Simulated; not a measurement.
Consider KCrF3, space group P4/mmm.

```xyz
10
Lattice="8.1872 0.0000 0.0000 4.0936 4.0936 0.0000 4.0936 0.0000 4.6006" Properties=species:S:1:pos:R:3 pbc="T T T"
K    10.2340    2.0468    2.3003
K     6.1404    2.0468    2.3003
Cr    0.0000    0.0000    0.0000
Cr    4.0936    0.0000    0.0000
F     8.1872    0.0000    2.3003
F     4.0936    0.0000    2.3003
F     8.1872    2.0468    0.0000
F     4.0936    2.0468    0.0000
F     2.0468    0.0000    0.0000
F     6.1404    0.0000    0.0000
```

Method: LDA with U = 2.8 eV on Cr d; plane-wave spin-polarised DFT, collinear, default PAW files, self-consistent single point. Settings: cutoff 420 eV, 3×6×6 k-mesh, Fermi-Dirac occupations, smearing width 0.05 eV, search for lower states off, initial order antiferro q=(1/2,1/2,1/2) +-, supercell matrix ([2, 0, 0], [1, 1, 0], [1, 0, 1]), start orbitals matrices of the lowest run so far, PAW set soft 2, starting moments 0 0 3 -3 0 0 0 0 0 0 μB. Functional: LDA with U = 2.8 eV on Cr d. The cell is a computed entry of a database, at its computed volume; whether it is the phase that this substance takes at low temperature was not checked, so the results belong to this structure alone. The program's own search for lower states was off in the run that this rests on.

Q: What does the calculation give for the site moment?

Opposed moments of equal size cancel, so the cell has no net moment. Symmetry leaves 4 kinds of site among the 10 atoms, and equivalent atoms carry values of equal size. Of the site moment by atom, the largest in size is 3.14 μB, on Cr3.

Site moment by atom:

| atom | site moment (μB) |
| --- | --- |
| K1 | 0.00 |
| K2 | 0.00 |
| Cr3 | 3.14 |
| Cr4 | -3.14 |
| F5 | 0.00 |
| F6 | 0.00 |
| F7 | 0.00 |
| F8 | 0.00 |
| F9 | 0.00 |
| F10 | 0.00 |

Cost of the run (SCF, LDA+U, spin-polarised, KCrF3, 10 atoms, k-mesh 3×6×6, cutoff 420 eV): 4.4 s of wall time on 4 threads of Arm Neoverse V1, shared host.

[Logs and program files are shortened in this print: banners, set-up blocks, solver, clock and traceback lines can be left out without a mark of their own.]

[Logs are printed without paths, hosts, clocks, repeated set-up lines and the standing remarks that a program may print on its own settings, such as how far it seeks lower states.]

[Hosts, paths, dates, database ids (printed as entryN), source tags and the programs' standing remarks are cut or masked in the printed files.]

[Where a cell is said to come from a database of computed structures, the database is the Materials Project.]
